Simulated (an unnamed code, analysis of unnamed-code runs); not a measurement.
# V_S (site 2) (+1) in a 208-atom cell of Li9S3N (Pm-3m), part 2 of 2

How does the lattice of Li9S3N (Pm-3m) respond to V_S (site 2) at charge +1, and which states lie at the filling edge? The model is a cell of 208 host atoms with 1 S taken out.

unnamed code; plane-wave PAW DFT, PBEsol; relaxation and single points of a defect supercell at fixed charge in a uniform background.

So far: Set-up; Relaxing the atoms, PBEsol.

**3. Levels and charges at this geometry**

Level of this step: plane-wave PAW DFT, PBEsol; single point of a charged defect supercell on the structure relaxed with PBEsol (unnamed code).

This run also reports how far each state near the gap is spread, and the spin density at the nuclei.

Input file qp1_M1.point/input.yaml:

```yaml
crystal:
  checkpoint: "../qp1_M1.relax_smeared.run"
  host: checkpoint
total_charge: 1
basis:
  ecutwfc: 420
  xc_grid: 2
hamiltonian:
  xc: pbesol
kpoints:
  mp_grid: { grid: [1, 1, 1] }
magnetization:
  spin_polarized: true
  initial_magnetization: 1
  spin_locking: { lock_magnetization: hard }
scf:
  occupations: { method: fermi_dirac, width: 0.01 }
  max_iter: 60
output:
  forces: true
  eigenvalues: true
  charged_corrections:
    epsilon: 4.54
    static_epsilon: 11.18
    defect_position: [0.25, 0.75, 0.5]
  eigenstates: { localisation: true }
  populations: true
  efg: {}
  band_densities: [{ bands: [v1, v1] }, { bands: [c1, c1] }]
  write_density: true
  write_potential: true
  volumetric_format: npy
  elf: true
checkpoint:
  read: "../qp1_M1.relax_smeared.run"
  write: "../qp1_M1.point.run"
  compress: false
  write_wavefunctions: false
  write_every: 100000
```

Command:

```console
dft run input.yaml --threads 4 --pin off --max-ram 15073MiB --backend cpu --events-out ev --progress --plain --runs-dir out
```

Numbers of over 12 decimals in the logs are rounded to 6 here.

Output:

```text
[...]
crystal.checkpoint: the structure is that of <dir>, a `relax` run, at its step 4: its result, under pbesol at a charge of 1 e; 207 atoms read, 0 with a starting moment; crystal.structure_sha256 for this input is
[...]
Crystal: 207 atoms, lattice volume = 2596.805 Å³
Basis set: ecut = 420 eV, 50701 PW (Γ), exchange–correlation on 216×216×216 points (8 copies of the dense FFT grid, shifted against one another)
Bands: 604, of which v1, the nominal top of the filled ones, is band 397 counted from 1 (396 counted from 0)
Symmetry: 1 space group operations
[...]
k-points: 1
[...]
Stability of the state it starts from, as read at its close in the collinear treatment: not read negative (Ritz values of 1 − χ₀K, real part plus size of imaginary part, from 1.1 to 1.6, by its mixing steps under no symmetry); [...]
Starting moments: Σ|m| = 1 μB on 207 of 207 sites; this step starts from the density that it was given
[...]
SCF iter   1: F=—  HF=-77098.753256 eV  |F-HF|=—  |Δ(HF+E_count)|=         —  Δρ=4.47e-7 (↑4.42e-7 ↓4.47e-7)  dr2=2.31e-8  dr2_m=2.74e-11  M=1.000 μB ∫|m|=1.052 μB  β_m=0.30  ethr=9.14e-12  ⟨swp⟩=4.0  Hψ=2768  notcnv=0
[...]
SCF iter   2: F=-77098.753256 eV  HF=-77098.753256 eV  |F-HF|=2.33e-9  |Δ(HF+E_count)|=   1.43e-9  Δρ=2.01e-7 (↑1.94e-7 ↓2.01e-7)  dr2=3.99e-9  dr2_m=1.75e-11  M=1.000 μB ∫|m|=1.052 μB  ethr=2.91e-12  ⟨swp⟩=5.5  Hψ=3886  notcnv=0
SCF 1 converged in 2 iterations: F = -77098.753256 eV  dr2 = 3.99e-9
[...]
SCF converged after 2 iterations
[...]
Magnetization: 1.0000 μB (397.0000 up, 396.0000 down)
Absolute magnetization: 1.0516 μB (∫|ρ↑−ρ↓|, with the PAW one-centre terms)
[...]
Per-site moments (μB) at R_I (Å): [(-5.359991337407726e-6, 0.843488), (2.739929524550142e-5, 0.835073), (1.730739261995926e-5, 0.842791), [... 204 left out ...]
Free energy (F): -77098.753256 eV
[...]
Internal energy: -77098.753256 eV  (E = F + TS)
E sigma→0 (E₀):  -77098.753256 eV
Fermi energy:    4.811428 (↑ 5.191620, ↓ 4.446801) eV
[...]
--- Forces (eV/Å), atoms counted from 1 ---
  atom   1  Li    -0.00053941    -0.00015901    -0.00012033
  atom   2  Li    -0.00095471     0.00078330    -0.00041020
  [... 53 atoms left out ...]
  atom  56  Li     0.00096884     0.00118923    -0.00008666
  [... 3 atoms left out ...]
  atom  60  Li     0.00104512    -0.00135117    -0.00047187
  atom  61  Li    -0.00037502     0.00134694     0.00028707
  [... 4 atoms left out ...]
  atom  66  Li    -0.00029127     0.00028663    -0.00067907
  [... 2 atoms left out ...]
  atom  69  Li     0.00036155     0.00083725    -0.00012821
  [... 9 atoms left out ...]
  atom  79  Li    -0.00079789     0.00131734     0.00070628
  [... 3 atoms left out ...]
  atom  83  Li    -0.00069459    -0.00141831     0.00033786
  [... 6 atoms left out ...]
  atom  90  Li    -0.00062700    -0.00161546     0.00009426
  atom  91  Li     0.00019784    -0.00017099    -0.00038046
  [... 2 atoms left out ...]
  atom  94  Li     0.00004221    -0.00086972    -0.00021633
  [... 113 atoms left out ...]
  max |Σ_I F_I| component: 8.24e-6 eV/Å
--- PAW observables at the nuclei: V_zz in 10²¹ V/m², potentials from the cell's mean, atoms counted from 1 ---
  [... 110 lines on atoms farther from the defect left out ...]
  atom  56  Li V_zz =    -0.340494   η = 0.4769   by run symmetry: allowed
            electrostatic potential = -165.810107 V   contact ρ = 93.140807 e/Å³   contact ρ_s (e/Å³): all electrons +0.024398, valence +0.022807
  [... 6 lines on atoms farther from the defect left out ...]
  atom  60  Li V_zz =    -0.340450   η = 0.4772   by run symmetry: allowed
[...]
atom  61  Li V_zz =    -0.340322   η = 0.4754   by run symmetry: allowed
[...]
atom  66  Li V_zz =    +0.025096   η = 0.0128   by run symmetry: allowed
[...]
atom  69  Li V_zz =    -0.340325   η = 0.4760   by run symmetry: allowed
[...]
atom  79  Li V_zz =    -0.340472   η = 0.4774   by run symmetry: allowed
[...]
atom  83  Li V_zz =    -0.340472   η = 0.4767   by run symmetry: allowed
[...]
atom  90  Li V_zz =    -0.340416   η = 0.4758   by run symmetry: allowed
[...]
atom  91  Li V_zz =    +0.025231   η = 0.0163   by run symmetry: allowed
[...]
atom  94  Li V_zz =    -0.340268   η = 0.4754   by run symmetry: allowed
[...]
--- Charged-cell corrections in eV (Makov–Payne, q = +1.000 e, ε = 4.540 of the electrons, 11.180 with the ions) ---
[...]
E_corr1          = +0.333242  (monopole, q²α_M/2εL)
  F Makov-Payne    = n/a  (the rows are of the electrons' constant alone; dft place-levels tells what screens the charge)
[...]
--- Band table (eV) ---
[...]
--- Löwdin populations: 207 sites ---
  site symbol       q [e]    m [muB]
     0     Li      2.3600     0.0000
     1     Li      2.3626     0.0028
  [... 53 atoms left out ...]
    55     Li      2.3903     0.0567
  [... 3 atoms left out ...]
    59     Li      2.3903     0.0567
    60     Li      2.3905     0.0570
  [... 4 atoms left out ...]
    65     Li      2.3855     0.0374
  [... 2 atoms left out ...]
    68     Li      2.3904     0.0569
  [... 9 atoms left out ...]
    78     Li      2.3902     0.0566
  [... 3 atoms left out ...]
    82     Li      2.3903     0.0567
  [... 6 atoms left out ...]
    89     Li      2.3904     0.0569
    90     Li      2.3855     0.0375
  [... 2 atoms left out ...]
    93     Li      2.3905     0.0570
  [... 113 atoms left out ...]
  spilling = 0.016032 (of n_electrons = 793.000000)
--- Band densities, each state counted as filled ---
  window                                       electrons  max residual (eV)  cut levels
  bands: [v1, v1]                    1.000000 + 1.000000             4.8e-5           0
  bands: [c1, c1]                    1.000000 + 1.000000             3.7e-6           0
```

Run time: 2.1 min. Hardware: 4 threads of Arm Neoverse V1, shared host; peak memory 7 GiB; 8.2 min of CPU time.

States next to the filling edge at the first k-point, on the run's own zero (eigenstates.tsv). The participation number counts the atoms that a state is spread over, of 207; bands count from 0.

```
spin  band  energy (eV)  occupation  participation  largest share on  share
down   390        3.520        1.00           29.3               N25   0.08
down   391        3.523        1.00           30.9              N129   0.07
down   392        3.523        1.00           30.9               N25   0.07
down   393        3.619        1.00           41.9              N129   0.06
down   394        3.623        1.00           44.2               N25   0.05
down   395        3.623        1.00           44.2              N155   0.05
down   396        5.260        0.00           22.2              Li61   0.07
down   397        6.031        0.00          173.9              Li33   0.01
down   398        6.125        0.00          169.8              Li61   0.01
down   399        6.630        0.00          123.5              Li65   0.02
down   400        7.299        0.00           43.9              Li69   0.05
  up   391        3.522        1.00           30.5              N129   0.07
  up   392        3.522        1.00           30.5               N25   0.07
  up   393        3.618        1.00           41.5              N129   0.06
  up   394        3.622        1.00           43.7               N25   0.05
  up   395        3.622        1.00           43.7              N155   0.05
  up   396        4.363        1.00           20.4              Li61   0.07
  up   397        6.021        0.00          174.2              Li33   0.01
  up   398        6.057        0.00          176.9             Li109   0.01
  up   399        6.617        0.00          122.0              Li65   0.02
  up   400        6.888        0.00           17.0              Li66   0.14
  up   401        6.997        0.00           26.1              Li69   0.08
```

Under PBEsol at the zone centre alone, the highest filled state is spin up, spread over 20 of 207 atoms, and the lowest empty one, 0.90 eV above it, is spin down, spread over 22 of 207 atoms.

Löwdin populations of the atoms near the centre, and their excess over far atoms of the same element, which can also hold differences between inequivalent host sites (the log counts sites from 0):

```
atom  distance from the centre (Å)  electrons  excess
Li69                          2.60      2.390   0.030
Li94                          2.60      2.390   0.030
Li61                          2.60      2.390   0.030
Li56                          2.60      2.390   0.030
Li79                          2.60      2.390   0.030
Li60                          2.60      2.390   0.030
Li90                          2.60      2.390   0.030
Li83                          2.60      2.390   0.030
```

The atoms' spheres hold 0.17 of the 1 μB, none over 0.02 μB.

Isotropic hyperfine couplings from the contact spin densities (Fermi contact term with core polarisation, no dipolar part), the largest:

```
atom  isotope  distance from the centre (Å)  contact spin density (e/Å³)  A (MHz)
Li91      7Li                          2.91                       0.0343      8.8
Li66      7Li                          2.91                       0.0342      8.8
Li61      7Li                          2.60                       0.0246      6.3
Li94      7Li                          2.60                       0.0246      6.3
Li69      7Li                          2.60                       0.0246      6.3
Li90      7Li                          2.60                       0.0245      6.3
Li83      7Li                          2.60                       0.0244      6.3
Li56      7Li                          2.60                       0.0244      6.3
Li60      7Li                          2.60                       0.0244      6.3
Li79      7Li                          2.60                       0.0243      6.3
```

Spin density in the ac plane at fractional y = 0.750, through the centre, with atoms of S and N within 0.45 Å of it.

Ten even steps from '0' (-0.06 × 1e-2 e/Å³) to '9' (3.30 × 1e-2 e/Å³), each cell a mean:
```
00000000000000000000000000000000000000000000
00000000000000000000000000000000000000000000
00000000000000000000000000000000000000000000
00000000000000000000000000000000000000000000
00000000001100000000000000000000000000000110
00000000001200000000000000000000000000000000
00000000001200000000000000000000000000000000
00000000000000000000000000000000000000000000
00001223332110000000000000000000000000000000
00012456666542100000000000000000000000000000
00002467888876421000000000000000000000000000
00001357899998652100000111000000000000001110
00000135789999865210000001000000000000000010
00000012457888765310000000000000000000000000
00000000123455554210000000000000000000000000
00000000000112221100000000000000000000000000
00000000000000000000000000000000000000000000
00000000001210000000000000000000000000000000
00000000001100000000000110000000000000000000
00000000000000000000000011000000000000000000
00000000000000000000000000000000000000000000
00000000000000000000000000000000000000000000
00000000000000000000000000000000000000000000
00000000000000000000000000000000000000000000
```
Columns run along a (15.4 Å), rows up along c (15.4 Å). Atoms in or near the plane, at fractional coordinates: S at (0.25, 0.00), S at (0.00, 0.25), S at (0.00, 0.00), N at (0.25, 0.25), S at (0.00, 0.75), S at (0.00, 0.50), N at (0.25, 0.75), S at (0.75, 0.00), S at (0.50, 0.25), S at (0.50, 0.00), N at (0.75, 0.25), S at (0.75, 0.50), S at (0.50, 0.75), S at (0.50, 0.50) and more.

ELF of down spins in the ac plane at fractional y = 0.750, through the centre, with atoms of S and N within 0.45 Å of it. It is the smooth field of the valence electrons, not physical close to the nuclei.

Values, 13 rows by 16 columns, each cell a mean:
```
0.70 0.71 0.17 0.65 0.70 0.70 0.21 0.67 0.70 0.71 0.17 0.65 0.70 0.71 0.22 0.67
0.34 0.26 0.09 0.14 0.31 0.26 0.21 0.32 0.34 0.26 0.09 0.14 0.31 0.27 0.19 0.31
0.68 0.20 0.34 0.74 0.54 0.10 0.56 0.76 0.68 0.19 0.33 0.75 0.55 0.10 0.53 0.77
0.57 0.69 0.16 0.60 0.67 0.49 0.25 0.69 0.59 0.68 0.17 0.60 0.67 0.47 0.25 0.70
0.52 0.63 0.16 0.13 0.40 0.23 0.08 0.24 0.51 0.45 0.11 0.15 0.33 0.23 0.07 0.24
0.58 0.21 0.07 0.02 0.03 0.04 0.58 0.79 0.55 0.13 0.55 0.79 0.56 0.10 0.52 0.79
0.53 0.73 0.18 0.01 0.01 0.09 0.58 0.65 0.56 0.57 0.39 0.66 0.55 0.60 0.37 0.68
0.68 0.62 0.06 0.03 0.03 0.07 0.16 0.40 0.69 0.59 0.06 0.33 0.69 0.59 0.12 0.35
0.38 0.05 0.23 0.49 0.31 0.07 0.63 0.68 0.39 0.05 0.23 0.46 0.23 0.05 0.44 0.67
0.58 0.48 0.31 0.71 0.62 0.31 0.49 0.65 0.59 0.47 0.30 0.71 0.63 0.31 0.48 0.67
0.77 0.68 0.07 0.33 0.68 0.45 0.07 0.52 0.77 0.65 0.06 0.34 0.68 0.44 0.07 0.52
0.31 0.16 0.31 0.45 0.21 0.05 0.30 0.46 0.30 0.15 0.32 0.45 0.21 0.05 0.30 0.46
0.66 0.36 0.56 0.70 0.66 0.33 0.54 0.70 0.66 0.36 0.56 0.70 0.66 0.33 0.54 0.70
```
Columns run along a (15.4 Å), rows up along c (15.4 Å). Atoms in or near the plane, at fractional coordinates: S at (0.25, 0.00), S at (0.00, 0.25), S at (0.00, 0.00), N at (0.25, 0.25), S at (0.00, 0.75), S at (0.00, 0.50), N at (0.25, 0.75), S at (0.75, 0.00), S at (0.50, 0.25), S at (0.50, 0.00), N at (0.75, 0.25), S at (0.75, 0.50), S at (0.50, 0.75), S at (0.50, 0.50) and more.

Valence density in the ac plane at fractional y = 0.750, through the centre, with atoms of S and N within 0.45 Å of it. It is the smooth field of the valence electrons, not physical close to the nuclei.

Ten even steps from '0' (0.0 e/Å³) to '9' (3.0 e/Å³), each cell a mean:
```
23310000023233100000232331000002323310000023
12110000001121100000001211000000112110000000
00000000000000000000000000000000000000000000
00000000000000000000000000000000000000000000
21000000123200000011222100000012321000000122
23200000159951000002322320000015995100000232
23310000025873100000232331000002587310000023
12210000000111000000001211000000011100000001
00000000000000000000000000000000000000000000
00000000000000000000000000000000000000000000
21000000000000000012222100000012221000000122
13200000000000000002322310000023213200000232
23310000000000000001232331000002323310000013
12110000000000000000011211000000112110000000
00000000000000000000000000000000000000000000
00000000000000000000000000000000000000000000
21000000123210000012222100000012321000001222
23200000159951000002321320000015995100000232
23310000025873100000222331000002587310000023
12110000000111000000001111000000011100000000
00000000000000000000000000000000000000000000
00000000000000000000000000000000000000000000
21000000122210000012222100000012221000001222
13200000232132000002321320000023213200000232
```
Columns run along a (15.4 Å), rows up along c (15.4 Å). Atoms in or near the plane, at fractional coordinates: S at (0.25, 0.00), S at (0.00, 0.25), S at (0.00, 0.00), N at (0.25, 0.25), S at (0.00, 0.75), S at (0.00, 0.50), N at (0.25, 0.75), S at (0.75, 0.00), S at (0.50, 0.25), S at (0.50, 0.00), N at (0.75, 0.25), S at (0.75, 0.50), S at (0.50, 0.75), S at (0.50, 0.50) and more.

From the caveats of place-levels on the PBEsol run of this state at the zone centre alone, each cut to its opening words:

- charge +1 (1 μB): its only k-point is the zone centre, where a defect's energies can be off by tenths of an eV or more

**4. Summary of results**

```yaml
charge: +1
total_moment: 1.00 μB, locked in the input
energy_gained_in_the_first_finished_relaxation_of_this_state_as_set_up: 0.84 eV, from the randomly displaced start
largest_displacement_from_the_ideal_sites: 0.19 Å
atoms_nearest_to_the_centre: Li 2.60, Li 2.60, Li 2.60, Li 2.60, Li 2.60, Li 2.60, Li 2.60, Li 2.60 Å
correction_by_place_levels_image_charge_and_alignment_pbesol: 0.06 eV
highest_filled_state_at_the_first_k_point: spin up, spread over 20 of 207 atoms
lowest_empty_state_at_the_first_k_point: 0.90 eV above it, spin down, spread over 22 of 207 atoms
largest_contact_hyperfine_coupling: 8.8 MHz (7Li, Li91)
```

At charge +1 the cell relaxes by 0.84 eV from its start (a figure that depends in part on that start) in its first finished relaxation; after the last one (PBEsol) atoms stand up to 0.19 Å from the ideal sites; at the first k-point the highest filled state is spread over 20 of 207 atoms and the lowest empty one lies 0.90 eV above it. place-levels (PBEsol) holds charge +1 at 1 μB, and puts (+1/0) at 1.20 eV above the valence top, with a gap of 2.37 eV. The energy fell by 0.842 eV from the randomly displaced start; against the sites as typed, Li66 ends farthest off, by 0.19 Å. Against a neutral run at the same places, place-levels reads the difference in charge as narrow (1.56 Å where it is widest against the cell, wide from 2.18 Å); the carrier so read can be that of either run. What this leaves open: PBEsol makes the gap too small and tends to spread out bound carriers.

[Logs are printed without paths, hosts, clocks, repeated set-up lines and the standing remarks that a program may print on its own settings, such as how far it seeks lower states.]

[Hosts, paths, dates, database ids (printed as entryN), source tags and the programs' standing remarks are cut or masked in the printed files.]

[A defect's name tells the site on which it was built; relaxed atoms can leave that site.]

[For some hosts the program warned that the k-mesh of the response run may be too coarse for force constants and the static dielectric constant; such warnings are not shown here.]
